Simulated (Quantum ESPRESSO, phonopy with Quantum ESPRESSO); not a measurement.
# BeS (F-43m): phonons against volume, part 7 of 8

Which modes of BeS drive its thermal expansion?

What experiment has found for this phase:
- heat capacity C_P per formula unit 34.2 J/mol/K and bulk modulus 105 GPa near room temperature (given in “High-Throughput Prediction of Finite-Temperature Properties using the Quasi-Harmonic Approximation”, 2016, arXiv:1603.06924)

Quantum ESPRESSO 7.5; DFT LDA, scalar-relativistic, plane waves, GBRV ultrasoft pseudopotentials.

So far. Step 13 (Ground state at this cell, V/V0 0.985): The run ends at a pressure of 1.58 GPa. Step 14 (Zone-centre response): The Born charges sum to zero within 0.055 e; the rest is removed before use. Acoustic frequencies in this log differ from zero by the error of the sum rule, which ph.x does not impose.

The database entry behind the starting cell differs from later determinations by our own check (0.1 to 0.3 % short, probably kX units), so it need not match the best structure at ambient conditions.

## Step 16: Lattice dynamics at this volume, V/V0 0.985

This step: DFT LDA, scalar-relativistic, plane waves, GBRV ultrasoft pseudopotentials (phonopy with Quantum ESPRESSO 4.10.0 / 7.5).

Wall time 58 s (8 threads of Arm Neoverse V2, shared host).

No mode is imaginary beyond numerical noise along the path. The highest zone-centre mode (no LO–TO term) moved by +2.2 % for a volume change of -1.5 %.

The time given is that of the 2 pw.x runs on displaced cells behind this step.

## Step 17: Self-consistent run, V/V0 1.03

A tight ground state at this cell gives the energy of this member; its pressure is the stress at this cutoff, which can carry an offset from the finite basis.

This step: DFT LDA, scalar-relativistic, plane waves, GBRV ultrasoft pseudopotentials (Quantum ESPRESSO 7.5).

System of this step: BeS. The structure is cubic, space group F-43m (No. 216). The conventional cell has a = 4.845 Å, b = 4.845 Å, c = 4.845 Å, α = 90.00°, β = 90.00°, γ = 90.00°. Be has 4 S at 2.10 Å nearest. S has 4 Be at 2.10 Å nearest. Farther neighbours and most contacts between anions are not listed.

The input, scf.in:

```
 &control
    calculation='scf',
    prefix='x',
    outdir='./tmp',
    pseudo_dir='./pseudo',
    tprnfor=.true.,
    tstress=.true.,
 /
 &system
    ibrav=0,
    nat=2,
    ntyp=2,
    ecutwfc=45.0,
    ecutrho=270.0,
    occupations='fixed',
    nbnd=7,
 /
 &electrons
    conv_thr=1.0d-12,
    mixing_beta=0.7,
    electron_maxstep=100,
 /
ATOMIC_SPECIES
 Be      9.0122  Be.upf
 S      32.0600  S.upf
CELL_PARAMETERS angstrom
     0.000000000    2.422467611    2.422467611
     2.422467611    0.000000000    2.422467611
     2.422467611    2.422467611    0.000000000
ATOMIC_POSITIONS crystal
 Be     0.000000000   0.000000000   0.000000000
 S      0.250000000   0.250000000   0.250000000
K_POINTS automatic
 6 6 6 0 0 0
```

On the command line:

```
$ OMP_NUM_THREADS=1 mpirun -n 8 pw.x -nk 8 -in scf.in > scf.out
```

The program printed:

```text
[banner, memory and clock lines left out]
Program PWSCF v.7.5

     Message from routine setup:
     using ibrav=0 with symmetry is DISCOURAGED, use correct ibrav instead

     G-vector sticks info

     bravais-lattice index     =            0
     lattice parameter (alat)  =       6.4740  a.u.
     unit-cell volume          =     191.8671 (a.u.)^3
     number of atoms/cell      =            2
     number of atomic types    =            2
     number of electrons       =        10.00
[...]
atom    2 type  2   force =     0.00000000   -0.00000000   -0.00000000

     Total force =     0.000000     Total SCF correction =     0.000000

     Computing stress (Cartesian axis) and pressure

          total   stress  (Ry/bohr**3)                   (kbar)     P=      -28.63
  -0.00019466   0.00000000   0.00000000          -28.63        0.00        0.00
  -0.00000000  -0.00019466  -0.00000000           -0.00      -28.63       -0.00
   0.00000000  -0.00000000  -0.00019466            0.00       -0.00      -28.63

     XML data file, charge density, pseudopotentials, collected wavefunctions
[key lines of the parts left out:]
!    total energy              =     -52.24927670 Ry
convergence has been achieved in   9 iterations
```

Wall time 1.4 s (8 MPI ranks); 11 s of CPU time.

The run ends at a pressure of -2.86 GPa.

## Step 18: Born charges and dielectric tensor

In a polar crystal the Born charges and ε∞ give the long-range dipole term that a finite supercell misses. They are those of this k-mesh and were not tested on a denser one; where the gap is small they converge slowly, and the LO modes with them.

The input, ph.in:

```
phonons
 &inputph
    prefix='x',
    outdir='./tmp',
    fildyn='x.dyn',
    tr2_ph=1.0d-18,
    epsil=.true.,
 /
0.000000000 0.000000000 0.000000000
```

scf.in is that of step 17.

On the command line:

```
$ OMP_NUM_THREADS=1 mpirun -n 8 ph.x -nk 8 -in ph.in > ph.out
```

The program printed:

```text
[banner, memory and clock lines left out]
Program PHONON v.7.5

     ./tmp/x.save/

     IMPORTANT: XC functional enforced from input :
     Exchange-correlation= PZ
                           (   1   1   0   0   0   0   0)
     Any further DFT definition will be discarded
     Please, verify this is what you really want

     G-vector sticks info

     Reading collected, re-writing distributed wavefunctions in ./tmp/

     Number and degeneracy of irreps per q-point
       N         xq(1)         xq(2)         xq(3)   N irreps
[...]
freq (    1) =      -0.372576 [THz] =     -12.427803 [cm-1]
     freq (    2) =      -0.372576 [THz] =     -12.427803 [cm-1]
     freq (    3) =      -0.372576 [THz] =     -12.427803 [cm-1]
     freq (    4) =      17.036356 [THz] =     568.271669 [cm-1]
     freq (    5) =      17.036356 [THz] =     568.271669 [cm-1]
     freq (    6) =      17.036356 [THz] =     568.271669 [cm-1]
 **************************************************************************

     Mode symmetry, T_d (-43m)  point group:

     freq (   1-   3) =        -12.4  [cm-1]   --> T_2  G_15 P_4   I+R
     freq (   4-   6) =        568.3  [cm-1]   --> T_2  G_15 P_4   I+R
```

Elapsed: 12 s, on 8 MPI ranks.

The Born charges sum to zero within 0.050 e; the rest is removed before use. Acoustic frequencies in this log differ from zero by the error of the sum rule, which ph.x does not impose.

## Step 19: Forces on a displaced cell

One atom (for the harmonic constants) or a pair of atoms (for the cubic ones) is moved by a few hundredths of an ångström; the forces on all atoms give a column of force constants. The threshold is tight because the forces are small.

System of this step: BeS. The structure is monoclinic, space group Cm (No. 8). Conventional cell: a = 11.868 Å, b = 6.852 Å, c = 6.852 Å, α = 90.00°, β = 125.26°, γ = 90.00°. Nearest to Be lie 4 S at 2.08 to 2.11 Å. Nearest to Be lie 4 S at 2.10 Å. Nearest to Be lie 4 S at 2.10 Å. Farther neighbours and most contacts between anions are not listed.

The input, disp-00001.in:

```
 &control
    calculation='scf',
    prefix='x',
    outdir='./tmp',
    pseudo_dir='./pseudo',
    tprnfor=.true.,
    disk_io='none',
 /
 &system
    ibrav=0,
    nat=16,
    ntyp=2,
    ecutwfc=45.0,
    ecutrho=270.0,
    occupations='fixed',
    nbnd=42,
 /
 &electrons
    conv_thr=1.0d-11,
    mixing_beta=0.7,
    electron_maxstep=100,
 /
ATOMIC_SPECIES
 Be      9.0122  Be.upf
 S      32.0600  S.upf
CELL_PARAMETERS angstrom
     0.000000000    4.844935222    4.844935222
     4.844935222    0.000000000    4.844935222
     4.844935222    4.844935222    0.000000000
ATOMIC_POSITIONS crystal
 Be     0.002918952   0.000000000   0.000000000
 Be     0.500000000   0.000000000   0.000000000
 Be     0.000000000   0.500000000   0.000000000
 Be     0.500000000   0.500000000   0.000000000
 Be     0.000000000   0.000000000   0.500000000
 Be     0.500000000   0.000000000   0.500000000
 Be     0.000000000   0.500000000   0.500000000
 Be     0.500000000   0.500000000   0.500000000
 S      0.125000000   0.125000000   0.125000000
 S      0.625000000   0.125000000   0.125000000
 S      0.125000000   0.625000000   0.125000000
 S      0.625000000   0.625000000   0.125000000
 S      0.125000000   0.125000000   0.625000000
 S      0.625000000   0.125000000   0.625000000
 S      0.125000000   0.625000000   0.625000000
 S      0.625000000   0.625000000   0.625000000
K_POINTS automatic
 3 3 3 0 0 0
```

On the command line:

```
$ OMP_NUM_THREADS=1 mpirun -n 4 pw.x -nk 4 -in disp-00001.in > disp-00001.out
```

The program printed:

```text
[banner, memory and clock lines left out]
Program PWSCF v.7.5

     Message from routine setup:
     using ibrav=0 with symmetry is DISCOURAGED, use correct ibrav instead

     G-vector sticks info

     bravais-lattice index     =            0
     lattice parameter (alat)  =      12.9480  a.u.
     unit-cell volume          =    1534.9369 (a.u.)^3
     number of atoms/cell      =           16
     number of atomic types    =            2
     number of electrons       =        80.00
[...]
atom    1 type  1   force =    -0.00021972   -0.00520667   -0.00520667
     atom    2 type  1   force =     0.00000341    0.00078150    0.00078150
     atom    3 type  1   force =     0.00037586   -0.00054093    0.00040778
[...]
atom   15 type  2   force =    -0.00001850   -0.00000829   -0.00000829
     atom   16 type  2   force =     0.00001823   -0.00000766   -0.00000766

     Total force =     0.008754     Total SCF correction =     0.000003
     Message from routine punch:
     Nothing written, as per user request (disk_io='none')
[key lines of the parts left out:]
!    total energy              =    -417.99407476 Ry
convergence has been achieved in  17 iterations
```

Wall time 54 s (4 MPI ranks); 3.6 min of CPU time.

## Step 20: Lattice dynamics at this volume, V/V0 1.03

This step: DFT LDA, scalar-relativistic, plane waves, GBRV ultrasoft pseudopotentials (phonopy with Quantum ESPRESSO 4.10.0 / 7.5).

It took 60 s on 8 threads; 7.6 min of CPU time.

Phonopy, LO-TO term from ph.x's tensors. Phonon branches along the path, in cm⁻¹:

```tsv
point	branch 1	branch 2	branch 3	branch 4	branch 5	branch 6
Γ	0	0	0	569	569	662
halfway	155	155	256	543	543	660
X	231	231	365	512	512	656
halfway	226	251	358	516	519	645
U	214	287	341	525	538	617
jump to K	214	287	341	525	538	617
halfway	131	192	263	555	559	629
Γ	0	0	0	569	569	662
halfway	114	114	249	559	559	640
L	163	163	364	549	549	610
halfway	195	246	348	536	564	594
W	261	265	335	518	569	591
halfway	246	247	352	515	530	634
X	231	231	365	512	512	656
```

The phonon branches as a text plot (rows in cm⁻¹):

```
    648 |****************        ************                 ***
    621 |                **   ***            *******        **
    593 |                  ***                      ********
    565 |*****             *********************    ********
    538 |     ****       *****                  ********    **
    510 |         ********                              *********
    483 |
    455 |
    427 |
    400 |
    372 |            **                          ****          **
    345 |         ***  ****                    **    **********
    317 |                  ***
    290 |       **       ***  **             **         *
    262 |     **       **   **  *           *          * ****
    234 |          ******     **                      * **   ****
    207 |    *    *      ***     **        *         ***
    179 |       **          **  *                 ****
    152 |     **              ** ****          *****
    124 |  ***                  *        ** ***
     97 |                        ****      *
     69 | ***                      ***  ***
     41 | *                          *  *
     14 |*                            **
         Γ           X  U|K            Γ         L        W     X
```

No mode is imaginary beyond numerical noise along the path. The highest zone-centre mode (no LO–TO term) moved by -4.2 % for a volume change of +3.0 %.

The time given is that of the 2 pw.x runs on displaced cells behind this step.

## Step 21: Ground state at this cell, V/V0 0.97

A tight ground state at this cell gives the energy of this member; its pressure is the stress at this cutoff, which can carry an offset from the finite basis.

This step: DFT LDA, scalar-relativistic, plane waves, GBRV ultrasoft pseudopotentials (Quantum ESPRESSO 7.5).

System of this step: BeS. Symmetry: F-43m, No. 216, cubic system. Conventional cell: a = 4.749 Å, b = 4.749 Å, c = 4.749 Å, α = 90.00°, β = 90.00°, γ = 90.00°. Be has 4 S at 2.06 Å nearest. S has 4 Be at 2.06 Å nearest. Farther neighbours and most contacts between anions are not listed.

scf.in: that of step 18 with these lines changed.

```diff
@@ -26,5 +26,5 @@
 CELL_PARAMETERS angstrom
-     0.000000000    2.422467611    2.422467611
-     2.422467611    0.000000000    2.422467611
-     2.422467611    2.422467611    0.000000000
+     0.000000000    2.374485284    2.374485284
+     2.374485284    0.000000000    2.374485284
+     2.374485284    2.374485284    0.000000000
 ATOMIC_POSITIONS crystal
```

On the command line:

```
$ OMP_NUM_THREADS=1 mpirun -n 8 pw.x -nk 8 -in scf.in > scf.out
```

The program printed:

```text
[banner, memory and clock lines left out]
Program PWSCF v.7.5

     Message from routine setup:
     using ibrav=0 with symmetry is DISCOURAGED, use correct ibrav instead

     G-vector sticks info

     bravais-lattice index     =            0
     lattice parameter (alat)  =       6.3458  a.u.
     unit-cell volume          =     180.6904 (a.u.)^3
     number of atoms/cell      =            2
     number of atomic types    =            2
     number of electrons       =        10.00
[...]
atom    2 type  2   force =     0.00000000   -0.00000000    0.00000000

     Total force =     0.000000     Total SCF correction =     0.000000

     Computing stress (Cartesian axis) and pressure

          total   stress  (Ry/bohr**3)                   (kbar)     P=       32.83
   0.00022320   0.00000000   0.00000000           32.83        0.00        0.00
   0.00000000   0.00022320   0.00000000            0.00       32.83        0.00
   0.00000000   0.00000000   0.00022320            0.00        0.00       32.83

     XML data file, charge density, pseudopotentials, collected wavefunctions
[key lines of the parts left out:]
!    total energy              =     -52.24920058 Ry
convergence has been achieved in  10 iterations
```

It took 1.5 s on 8 MPI ranks; 11 s of CPU time.

The run ends at a pressure of 3.28 GPa.

## Step 22: Zone-centre response

In a polar crystal the Born charges and ε∞ give the long-range dipole term that a finite supercell misses. They are those of this k-mesh and were not tested on a denser one; where the gap is small they converge slowly, and the LO modes with them.

ph.in is that of step 18.

scf.in is that of step 21.

On the command line:

```
$ OMP_NUM_THREADS=1 mpirun -n 8 ph.x -nk 8 -in ph.in > ph.out
```

The program printed:

```text
[banner, memory and clock lines left out]
Program PHONON v.7.5

     ./tmp/x.save/

     IMPORTANT: XC functional enforced from input :
     Exchange-correlation= PZ
                           (   1   1   0   0   0   0   0)
     Any further DFT definition will be discarded
     Please, verify this is what you really want

     G-vector sticks info

     Reading collected, re-writing distributed wavefunctions in ./tmp/

     Number and degeneracy of irreps per q-point
       N         xq(1)         xq(2)         xq(3)   N irreps
[...]
freq (    1) =       0.261597 [THz] =       8.725941 [cm-1]
     freq (    2) =       0.261597 [THz] =       8.725941 [cm-1]
     freq (    3) =       0.261597 [THz] =       8.725941 [cm-1]
     freq (    4) =      18.578268 [THz] =     619.704302 [cm-1]
     freq (    5) =      18.578268 [THz] =     619.704302 [cm-1]
     freq (    6) =      18.578268 [THz] =     619.704302 [cm-1]
 **************************************************************************

     Mode symmetry, T_d (-43m)  point group:

     freq (   1-   3) =          8.7  [cm-1]   --> T_2  G_15 P_4   I+R
     freq (   4-   6) =        619.7  [cm-1]   --> T_2  G_15 P_4   I+R
```

Run time: 12 s. Hardware: 8 MPI ranks.

The Born charges sum to zero within 0.057 e; the rest is removed before use. Acoustic frequencies in this log differ from zero by the error of the sum rule, which ph.x does not impose.

## Step 23: A displaced supercell

One atom (for the harmonic constants) or a pair of atoms (for the cubic ones) is moved by a few hundredths of an ångström; the forces on all atoms give a column of force constants. The threshold is tight because the forces are small.

System of this step: BeS. Symmetry: Cm, No. 8, monoclinic system. Conventional cell: a = 11.633 Å, b = 6.716 Å, c = 6.716 Å, α = 90.00°, β = 125.26°, γ = 90.00°. Nearest to Be lie 4 S at 2.04 to 2.07 Å. Be has 4 S at 2.06 Å nearest. Nearest to Be lie 4 S at 2.06 Å. Nearest to Be lie 4 S at 2.06 Å. Farther neighbours and most contacts between anions are not listed.

disp-00001.in: that of step 19 with these lines changed.

```diff
@@ -26,7 +26,7 @@
 CELL_PARAMETERS angstrom
-     0.000000000    4.844935222    4.844935222
-     4.844935222    0.000000000    4.844935222
-     4.844935222    4.844935222    0.000000000
+     0.000000000    4.748970568    4.748970568
+     4.748970568    0.000000000    4.748970568
+     4.748970568    4.748970568    0.000000000
 ATOMIC_POSITIONS crystal
- Be     0.002918952   0.000000000   0.000000000
+ Be     0.002977937   0.000000000   0.000000000
  Be     0.500000000   0.000000000   0.000000000
```

On the command line:

```
$ OMP_NUM_THREADS=1 mpirun -n 4 pw.x -nk 4 -in disp-00001.in > disp-00001.out
```

The program printed:

```text
[banner, memory and clock lines left out]
Program PWSCF v.7.5

     Message from routine setup:
     using ibrav=0 with symmetry is DISCOURAGED, use correct ibrav instead

     G-vector sticks info

     bravais-lattice index     =            0
     lattice parameter (alat)  =      12.6915  a.u.
     unit-cell volume          =    1445.5231 (a.u.)^3
     number of atoms/cell      =           16
     number of atomic types    =            2
     number of electrons       =        80.00
[...]
atom    1 type  1   force =    -0.00026480   -0.00610956   -0.00610956
     atom    2 type  1   force =     0.00000340    0.00080116    0.00080116
     atom    3 type  1   force =     0.00038223   -0.00054543    0.00042103
[...]
atom   15 type  2   force =    -0.00001952   -0.00001016   -0.00001016
     atom   16 type  2   force =     0.00001888   -0.00000993   -0.00000993

     Total force =     0.010403     Total SCF correction =     0.000001
     Message from routine punch:
     Nothing written, as per user request (disk_io='none')
[key lines of the parts left out:]
!    total energy              =    -417.99344023 Ry
convergence has been achieved in  17 iterations
```

Wall time 59 s (4 MPI ranks).

## Step 24: Lattice dynamics at this volume, V/V0 0.97

This step: DFT LDA, scalar-relativistic, plane waves, GBRV ultrasoft pseudopotentials (phonopy with Quantum ESPRESSO 4.10.0 / 7.5).

The job ended after 59 s (8 threads).

No mode is imaginary beyond numerical noise along the path. The highest zone-centre mode (no LO–TO term) moved by +4.4 % for a volume change of -3.0 %.

The time given is that of the 2 pw.x runs on displaced cells behind this step.

## Step 25: Ground state at this cell, V/V0 1.05

A tight ground state at this cell gives the energy of this member; its pressure is the stress at this cutoff, which can carry an offset from the finite basis.

This step: DFT LDA, scalar-relativistic, plane waves, GBRV ultrasoft pseudopotentials (Quantum ESPRESSO 7.5).

System of this step: BeS. Symmetry: F-43m, No. 216, cubic system. Conventional cell: a = 4.876 Å, b = 4.876 Å, c = 4.876 Å, α = 90.00°, β = 90.00°, γ = 90.00°. Be has 4 S at 2.11 Å nearest. S has 4 Be at 2.11 Å nearest. Farther neighbours and most contacts between anions are not listed.

scf.in: that of step 22 with these lines changed.

```diff
@@ -26,5 +26,5 @@
 CELL_PARAMETERS angstrom
-     0.000000000    2.374485284    2.374485284
-     2.374485284    0.000000000    2.374485284
-     2.374485284    2.374485284    0.000000000
+     0.000000000    2.438046609    2.438046609
+     2.438046609    0.000000000    2.438046609
+     2.438046609    2.438046609    0.000000000
 ATOMIC_POSITIONS crystal
```

On the command line:

```
$ OMP_NUM_THREADS=1 mpirun -n 8 pw.x -nk 8 -in scf.in > scf.out
```

The program printed:

```text
[banner, memory and clock lines left out]
Program PWSCF v.7.5

     Message from routine setup:
     using ibrav=0 with symmetry is DISCOURAGED, use correct ibrav instead

     G-vector sticks info

     bravais-lattice index     =            0
     lattice parameter (alat)  =       6.5156  a.u.
     unit-cell volume          =     195.5927 (a.u.)^3
     number of atoms/cell      =            2
     number of atomic types    =            2
     number of electrons       =        10.00
[...]
atom    2 type  2   force =    -0.00000000    0.00000000    0.00000000

     Total force =     0.000000     Total SCF correction =     0.000000

     Computing stress (Cartesian axis) and pressure

          total   stress  (Ry/bohr**3)                   (kbar)     P=      -45.51
  -0.00030937  -0.00000000  -0.00000000          -45.51       -0.00       -0.00
  -0.00000000  -0.00030937  -0.00000000           -0.00      -45.51       -0.00
  -0.00000000  -0.00000000  -0.00030937           -0.00       -0.00      -45.51

     XML data file, charge density, pseudopotentials, collected wavefunctions
[key lines of the parts left out:]
!    total energy              =     -52.24834520 Ry
convergence has been achieved in  11 iterations
```

The job ended after 1.5 s (8 MPI ranks; 11 s of CPU time).

The run ends at a pressure of -4.55 GPa.

[end of part 7 of 8]

[Logs are printed without paths, hosts, clocks, repeated set-up lines and the standing remarks that a program may print on its own settings, such as how far it seeks lower states.]

[Hosts, paths, dates, database ids (printed as entryN), source tags and the programs' standing remarks are cut or masked in the printed files.]

[A step with changed settings may run another functional than the one named; its input shows which.]

[Of the runs on displaced cells, only some may be shown.]
